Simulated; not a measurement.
# Cost against accuracy in the optics of AlN

Aim: to see which settings the spectrum of AlN depends on, and what each costs.

Method: DFT, PBE, plane-wave PAW, default files, scalar-relativistic, independent-particle optical response without local fields.

This is a report of a sequence of runs, with most program output left out.

## (1) Starting point

The structure is cubic, space group F-43m (No. 216). Conventional cell: a = 4.368 Å, b = 4.368 Å, c = 4.368 Å, α = 90.00°, β = 90.00°, γ = 90.00°. Nearest to Al lie 4 N at 1.89 Å. Nearest to N lie 4 Al at 1.89 Å. Farther neighbours and most contacts between anions are not listed.

As a file:

```cif
data_structure
_symmetry_space_group_name_H-M 'P 1'
_symmetry_Int_Tables_number 1
_cell_length_a 3.0886
_cell_length_b 3.0886
_cell_length_c 3.0886
_cell_angle_alpha 60.000
_cell_angle_beta 60.000
_cell_angle_gamma 60.000
_cell_volume 20.83
loop_
_atom_site_label
_atom_site_type_symbol
_atom_site_fract_x
_atom_site_fract_y
_atom_site_fract_z
_atom_site_occupancy
Al1 Al 0.00000 0.00000 0.00000 1
N2 N 0.25000 0.25000 0.25000 1
```

## (2) Spectrum

The spectrum is a sum over vertical transitions between filled and empty bands at the fixed density, so many empty bands are needed.

input.yaml

```yaml
crystal:
  lattice:
    - [0.0, 2.1839935596, 2.1839935596]
    - [2.1839935596, 0.0, 2.1839935596]
    - [2.1839935596, 2.1839935596, 0.0]
  atoms:
    - { symbol: Al, position: [0.0, 0.0, 0.0] }
    - { symbol: "N", position: [0.25, 0.25, 0.25] }
kpoints:
  mp_grid: { grid: [9, 9, 9] }
scf:
  occupations: { method: fixed }
hamiltonian:
  xc: pbe
  pseudopotentials: { kind: paw }
output:
  optics:
    e_range: [0, 14]
    de: 0.05
    sigma: 0.1
    nscf_kmesh: { grid: [10, 10, 10] }
    bands: { spectra_wanted_up_to: 14 }
```

Launch:

```console
dft run input.yaml --threads 4 --pin off --max-ram 8192MiB --backend cpu --events-out ev --progress --plain --runs-dir out
```

It took 2.1 s on 4 threads of Intel Xeon Platinum 8488C (Sapphire Rapids), shared host; peak memory 0.46 GiB.

Numbers from this step:

| Quantity | Value |
| --- | --- |
| electronic dielectric constant ε∞, mean over x, y and z (by symmetry where fewer were run) | 4.727 |
| absorption onset, first axis (α over 10⁴ cm⁻¹, or the direct gap if that lies higher) | 4.186 eV |
| main peak of Im epsilon, first axis | 8.000 eV |
| least direct gap on the mesh | 4.186 eV |
| bands summed | 13 |
| spectra valid up to | 18.76 eV |
| program's estimate of the k-sum error in Im epsilon | 0.09 % |
| electrons in the f-sum | 5.887 |

The Im ε, any direction has structure finer than the step of the table below, so its rows give means over 0.5 eV, whole bins alone (the curve runs from 0 to 14 eV). Peaks (eV: height): 8.00: 8.89, 9.85: 5.22, 11.25: 7.26, 12.75: 6.47.

Table of Im ε, any direction by photon energy; means over each step:

| photon energy (eV) | Im ε, any direction |
| --- | --- |
| 3.5 | 0 |
| 4.0 | 0.0365 |
| 4.5 | 0.580 |
| 5.0 | 1.19 |
| 5.5 | 2.90 |
| 6.0 | 4.13 |
| 6.5 | 5.43 |
| 7.0 | 7.36 |
| 7.5 | 7.65 |
| 8.0 | 8.19 |
| 8.5 | 4.34 |
| 9.0 | 2.87 |
| 9.5 | 4.65 |
| 10.0 | 4.70 |
| 10.5 | 4.33 |
| 11.0 | 5.86 |
| 11.5 | 5.90 |
| 12.0 | 5.70 |
| 12.5 | 5.97 |
| 13.0 | 5.19 |
| 13.5 | 3.35 |

## (3) Scissors of 0.4 eV

A scissors shift moves all empty bands up rigidly, as a cheap stand-in for the quasiparticle correction.

input.yaml, as its differences from that of step 2:

```diff
@@ -20,2 +20,3 @@
     sigma: 0.1
+    scissors: 0.4
     nscf_kmesh: { grid: [10, 10, 10] }
```

Run time: 1.7 s. Hardware: 4 threads; peak memory 0.47 GiB; 5.5 s of CPU time.

Numbers from this step:

| Quantity | Value |
| --- | --- |
| electronic dielectric constant ε∞, mean over x, y and z (by symmetry where fewer were run) | 4.562 |
| absorption onset, first axis (α over 10⁴ cm⁻¹, or the direct gap if that lies higher) | 4.586 eV |
| main peak of Im epsilon, first axis | 8.400 eV |
| least direct gap on the mesh | 4.586 eV |
| bands summed | 12 |
| spectra valid up to | 19.16 eV |
| electrons in the f-sum | 5.712 |

The Im ε has structure finer than the step of the table below, so its rows give means over 0.5 eV, whole bins alone (the curve runs from 0 to 14 eV). Peaks (eV: height): base run 8.00: 8.89, 9.85: 5.22, 11.25: 7.26, 12.75: 6.47; scissors of 0.4 eV 8.40: 8.89, 10.25: 5.22, 11.65: 7.26, 13.15: 6.47.

The runs together. The Im ε by photon energy; means over each step:

| photon energy (eV) | base run | scissors of 0.4 eV |
| --- | --- | --- |
| 3.5 | 0 | 0 |
| 4.0 | 0.0365 | 0 |
| 4.5 | 0.580 | 0.106 |
| 5.0 | 1.19 | 0.675 |
| 5.5 | 2.90 | 1.49 |
| 6.0 | 4.13 | 3.17 |
| 6.5 | 5.43 | 4.37 |
| 7.0 | 7.36 | 5.76 |
| 7.5 | 7.65 | 7.58 |
| 8.0 | 8.19 | 7.77 |
| 8.5 | 4.34 | 7.73 |
| 9.0 | 2.87 | 3.68 |
| 9.5 | 4.65 | 3.23 |
| 10.0 | 4.70 | 4.80 |
| 10.5 | 4.33 | 4.44 |
| 11.0 | 5.86 | 4.58 |
| 11.5 | 5.90 | 6.25 |
| 12.0 | 5.70 | 5.54 |
| 12.5 | 5.97 | 5.83 |
| 13.0 | 5.19 | 6.06 |
| 13.5 | 3.35 | 4.68 |

ε∞ goes from 4.73 to 4.56, the least direct gap goes from 4.19 to 4.59 eV, the onset goes from 4.19 to 4.59 eV and the main peak goes from 8.00 to 8.40 eV, at about the same cost.

## (4) Scissors of 0.8 eV

The gap is opened by hand; the transitions move up and the static response falls.

input.yaml, as its differences from that of step 3:

```diff
@@ -20,3 +20,3 @@
     sigma: 0.1
-    scissors: 0.4
+    scissors: 0.8
     nscf_kmesh: { grid: [10, 10, 10] }
```

Run time: 1.8 s. Hardware: 4 threads; peak memory 0.47 GiB; 5.5 s of CPU time.

This step gave:

| Property | Result |
| --- | --- |
| electronic dielectric constant ε∞, mean over x, y and z (by symmetry where fewer were run) | 4.413 |
| absorption onset, first axis (α over 10⁴ cm⁻¹, or the direct gap if that lies higher) | 4.986 eV |
| main peak of Im epsilon, first axis | 8.800 eV |
| least direct gap on the mesh | 4.986 eV |
| spectra valid up to | 19.56 eV |

The Im ε has structure finer than the step of the table below, so its rows give means over 0.5 eV, whole bins alone (the curve runs from 0 to 14 eV). Peaks (eV: height): base run 8.00: 8.89, 9.85: 5.22, 11.25: 7.26, 12.75: 6.47; scissors of 0.8 eV 8.80: 8.89, 10.65: 5.22, 12.05: 7.26, 13.55: 6.47.

The runs together. The Im ε by photon energy; means over each step:

| photon energy (eV) | base run | scissors of 0.8 eV |
| --- | --- | --- |
| 3.5 | 0 | 0 |
| 4.0 | 0.0365 | 0 |
| 4.5 | 0.580 | 0 |
| 5.0 | 1.19 | 0.206 |
| 5.5 | 2.90 | 0.753 |
| 6.0 | 4.13 | 1.84 |
| 6.5 | 5.43 | 3.42 |
| 7.0 | 7.36 | 4.61 |
| 7.5 | 7.65 | 6.17 |
| 8.0 | 8.19 | 7.67 |
| 8.5 | 4.34 | 7.97 |
| 9.0 | 2.87 | 7.03 |
| 9.5 | 4.65 | 3.19 |
| 10.0 | 4.70 | 3.64 |
| 10.5 | 4.33 | 4.88 |
| 11.0 | 5.86 | 4.21 |
| 11.5 | 5.90 | 4.86 |
| 12.0 | 5.70 | 6.47 |
| 12.5 | 5.97 | 5.34 |
| 13.0 | 5.19 | 5.90 |
| 13.5 | 3.35 | 6.08 |

ε∞ goes from 4.73 to 4.41, the least direct gap goes from 4.19 to 4.99 eV, the onset goes from 4.19 to 4.99 eV and the main peak goes from 8.00 to 8.80 eV, at about the same cost.

## (5) Scissors of 1.2 eV

input.yaml, as its differences from that of step 4:

```diff
@@ -20,3 +20,3 @@
     sigma: 0.1
-    scissors: 0.8
+    scissors: 1.2
     nscf_kmesh: { grid: [10, 10, 10] }
```

Run time: 1.6 s. Hardware: 4 threads; peak memory 0.46 GiB.

Numbers from this step:

```
electronic dielectric constant ε∞, mean over x, y and z (by symmetry where fewer were run) : 4.277
absorption onset, first axis (α over 10⁴ cm⁻¹, or the direct gap if that lies higher)      : 5.386 eV
main peak of Im epsilon, first axis                                                        : 9.200 eV
least direct gap on the mesh                                                               : 5.386 eV
spectra valid up to                                                                        : 19.96 eV
```

The Im ε has structure finer than the step of the table below, so its rows give means over 0.5 eV, whole bins alone (the curve runs from 0 to 14 eV). Peaks (eV: height): base run 8.00: 8.89, 9.85: 5.22, 11.25: 7.26, 12.75: 6.47; scissors of 1.2 eV 9.20: 8.89, 11.05: 5.22, 12.45: 7.26.

The runs together. The Im ε by photon energy; means over each step:

| photon energy (eV) | base run | scissors of 1.2 eV |
| --- | --- | --- |
| 3.5 | 0 | 0 |
| 4.0 | 0.0365 | 0 |
| 4.5 | 0.580 | 0 |
| 5.0 | 1.19 | 2.8e-4 |
| 5.5 | 2.90 | 0.326 |
| 6.0 | 4.13 | 0.832 |
| 6.5 | 5.43 | 2.23 |
| 7.0 | 7.36 | 3.66 |
| 7.5 | 7.65 | 4.87 |
| 8.0 | 8.19 | 6.63 |
| 8.5 | 4.34 | 7.64 |
| 9.0 | 2.87 | 8.22 |
| 9.5 | 4.65 | 6.13 |
| 10.0 | 4.70 | 2.85 |
| 10.5 | 4.33 | 4.05 |
| 11.0 | 5.86 | 4.90 |
| 11.5 | 5.90 | 4.12 |
| 12.0 | 5.70 | 5.13 |
| 12.5 | 5.97 | 6.46 |
| 13.0 | 5.19 | 5.35 |
| 13.5 | 3.35 | 5.91 |

ε∞ goes from 4.73 to 4.28, the least direct gap goes from 4.19 to 5.39 eV, the onset goes from 4.19 to 5.39 eV and the main peak goes from 8.00 to 9.20 eV, in 79 % of the base run's time.

## (6) Scissors of 1.6 eV

input.yaml, as its differences from that of step 5:

```diff
@@ -20,3 +20,3 @@
     sigma: 0.1
-    scissors: 1.2
+    scissors: 1.6
     nscf_kmesh: { grid: [10, 10, 10] }
```

Run time: 1.6 s. Hardware: 4 threads; peak memory 0.45 GiB; 5.2 s of CPU time.

This step gave:

```
electronic dielectric constant ε∞, mean over x, y and z (by symmetry where fewer were run) : 4.152
absorption onset, first axis (α over 10⁴ cm⁻¹, or the direct gap if that lies higher)      : 5.786 eV
main peak of Im epsilon, first axis                                                        : 9.600 eV
least direct gap on the mesh                                                               : 5.786 eV
spectra valid up to                                                                        : 20.36 eV
```

The Im ε has structure finer than the step of the table below, so its rows give means over 0.25 eV, whole bins alone (the curve runs from 0 to 14 eV). Peaks (eV: height): base run 8.000: 8.89, 9.850: 5.22, 11.250: 7.26, 12.750: 6.47; scissors of 1.6 eV 9.600: 8.89, 11.450: 5.22, 12.850: 7.26.

The runs together. Im ε against photon energy; means over each step:

| photon energy (eV) | base run | scissors of 1.6 eV |
| --- | --- | --- |
| 3.75 | 0 | 0 |
| 4.00 | 0.00733 | 0 |
| 4.25 | 0.252 | 0 |
| 4.50 | 0.598 | 0 |
| 4.75 | 0.792 | 0 |
| 5.00 | 1.06 | 0 |
| 5.25 | 2.08 | 0 |
| 5.50 | 2.93 | 3.2e-4 |
| 5.75 | 3.55 | 0.103 |
| 6.00 | 4.13 | 0.487 |
| 6.25 | 4.73 | 0.723 |
| 6.50 | 5.40 | 0.899 |
| 6.75 | 6.31 | 1.62 |
| 7.00 | 7.58 | 2.64 |
| 7.25 | 7.64 | 3.31 |
| 7.50 | 7.60 | 3.89 |
| 7.75 | 8.02 | 4.48 |
| 8.00 | 8.65 | 5.12 |
| 8.25 | 6.49 | 5.89 |
| 8.50 | 4.32 | 7.13 |
| 8.75 | 2.77 | 7.72 |
| 9.00 | 2.70 | 7.59 |
| 9.25 | 3.96 | 7.76 |
| 9.50 | 4.68 | 8.56 |
| 9.75 | 4.97 | 7.62 |
| 10.00 | 4.75 | 5.10 |
| 10.25 | 3.99 | 3.23 |
| 10.50 | 4.31 | 2.62 |
| 10.75 | 4.99 | 3.29 |
| 11.00 | 5.72 | 4.61 |
| 11.25 | 6.93 | 4.77 |
| 11.50 | 5.72 | 5.03 |
| 11.75 | 5.23 | 4.25 |
| 12.00 | 5.72 | 4.02 |
| 12.25 | 5.98 | 4.76 |
| 12.50 | 5.83 | 5.36 |
| 12.75 | 6.32 | 6.56 |
| 13.00 | 5.15 | 6.39 |
| 13.25 | 3.96 | 5.21 |
| 13.50 | 3.32 | 5.47 |
| 13.75 | 2.96 | 6.01 |

ε∞ goes from 4.73 to 4.15, the least direct gap goes from 4.19 to 5.79 eV, the onset goes from 4.19 to 5.79 eV and the main peak goes from 8.00 to 9.60 eV, in 78 % of the base run's time.

## (7) Scissors of 2 eV

input.yaml, as its differences from that of step 6:

```diff
@@ -20,3 +20,3 @@
     sigma: 0.1
-    scissors: 1.6
+    scissors: 2.0
     nscf_kmesh: { grid: [10, 10, 10] }
```

The job ended after 1.6 s (4 threads; peak memory 0.47 GiB).

Numbers from this step:

```
electronic dielectric constant ε∞, mean over x, y and z (by symmetry where fewer were run) : 4.037
absorption onset, first axis (α over 10⁴ cm⁻¹, or the direct gap if that lies higher)      : 6.186 eV
main peak of Im epsilon, first axis                                                        : 10.000 eV
least direct gap on the mesh                                                               : 6.186 eV
bands summed                                                                               : 11
spectra valid up to                                                                        : 19.18 eV
program's estimate of the k-sum error in Im epsilon                                        : 0.11 %
electrons in the f-sum                                                                     : 5.474
```

The Im ε has structure finer than the step of the table below, so its rows give means over 0.25 eV, whole bins alone (the curve runs from 0 to 14 eV). Peaks (eV: height): base run 8.000: 8.89, 9.850: 5.22, 11.250: 7.26, 12.750: 6.47; scissors of 2 eV 10.000: 8.89, 11.850: 5.22, 13.250: 7.26.

The runs together. The Im ε by photon energy; means over each step:

| photon energy (eV) | base run | scissors of 2 eV |
| --- | --- | --- |
| 3.75 | 0 | 0 |
| 4.00 | 0.00733 | 0 |
| 4.25 | 0.252 | 0 |
| 4.50 | 0.598 | 0 |
| 4.75 | 0.792 | 0 |
| 5.00 | 1.06 | 0 |
| 5.25 | 2.08 | 0 |
| 5.50 | 2.93 | 0 |
| 5.75 | 3.55 | 0 |
| 6.00 | 4.13 | 0.00733 |
| 6.25 | 4.73 | 0.252 |
| 6.50 | 5.40 | 0.598 |
| 6.75 | 6.31 | 0.792 |
| 7.00 | 7.58 | 1.06 |
| 7.25 | 7.64 | 2.08 |
| 7.50 | 7.60 | 2.93 |
| 7.75 | 8.02 | 3.55 |
| 8.00 | 8.65 | 4.13 |
| 8.25 | 6.49 | 4.73 |
| 8.50 | 4.32 | 5.40 |
| 8.75 | 2.77 | 6.31 |
| 9.00 | 2.70 | 7.58 |
| 9.25 | 3.96 | 7.64 |
| 9.50 | 4.68 | 7.60 |
| 9.75 | 4.97 | 8.02 |
| 10.00 | 4.75 | 8.65 |
| 10.25 | 3.99 | 6.49 |
| 10.50 | 4.31 | 4.32 |
| 10.75 | 4.99 | 2.77 |
| 11.00 | 5.72 | 2.70 |
| 11.25 | 6.93 | 3.96 |
| 11.50 | 5.72 | 4.68 |
| 11.75 | 5.23 | 4.97 |
| 12.00 | 5.72 | 4.75 |
| 12.25 | 5.98 | 3.99 |
| 12.50 | 5.83 | 4.31 |
| 12.75 | 6.32 | 4.99 |
| 13.00 | 5.15 | 5.72 |
| 13.25 | 3.96 | 6.93 |
| 13.50 | 3.32 | 5.72 |
| 13.75 | 2.96 | 5.23 |

ε∞ goes from 4.73 to 4.04, the least direct gap goes from 4.19 to 6.19 eV, the onset goes from 4.19 to 6.19 eV and the main peak goes from 8.00 to 10.00 eV, at about the same cost.

## (8) The ladder

Times are for 4 threads of Intel Xeon Platinum 8488C (Sapphire Rapids), shared host. Results by setting:

| no. | run | absorption onset, first axis (α over 10⁴ cm⁻¹, or the direct gap if that lies higher) (eV) | electronic dielectric constant ε∞, mean over x, y and z (by symmetry where fewer were run) | main peak of Im epsilon, first axis (eV) | time | memory (GiB) |
| --- | --- | --- | --- | --- | --- | --- |
| 1 | spectrum | 4.186 | 4.727 | 8.000 | 2.1 s | 0.46 |
| 2 | scissors of 0.4 eV | 4.586 | 4.562 | 8.400 | 1.7 s | 0.47 |
| 3 | scissors of 0.8 eV | 4.986 | 4.413 | 8.800 | 1.8 s | 0.47 |
| 4 | scissors of 1.2 eV | 5.386 | 4.277 | 9.200 | 1.6 s | 0.46 |
| 5 | scissors of 1.6 eV | 5.786 | 4.152 | 9.600 | 1.6 s | 0.45 |
| 6 | scissors of 2 eV | 6.186 | 4.037 | 10.000 | 1.6 s | 0.47 |

## (9) What came out

```json
{
  "electronic dielectric constant ε∞, mean over x, y and z (by symmetry where fewer were run) (independent particles)": "4.73",
  "absorption onset, first axis (α over 10⁴ cm⁻¹, or the direct gap if that lies higher)": "4.19 eV",
  "main peak of Im epsilon, first axis": "8.00 eV"
}
```

ε∞ moves most in “scissors of 2 eV” (-15 %), “scissors of 1.6 eV” (-12 %) and “scissors of 1.2 eV” (-10 %). Absorption passes 10⁴ cm⁻¹ from the direct gap on, 4.19 eV, in the ultraviolet, so the visible is passed. Across the runs of step 8 the absorption onset, first axis (α over 10⁴ cm⁻¹, or the direct gap if that lies higher) runs from 4.19 eV (spectrum) to 6.19 eV (scissors of 2 eV). Excitons and phonon-assisted transitions are missing, and so are local fields; PBE gaps are as a rule too small, which pulls the onset down and ε∞ up. In the base run ε includes the program's bounded estimate of what the bands above those summed add.

[Logs are printed without paths, hosts, clocks, repeated set-up lines and the standing remarks that a program may print on its own settings, such as how far it seeks lower states.]

[Hosts, paths, dates, database ids (printed as entryN), source tags and the programs' standing remarks are cut or masked in the printed files.]
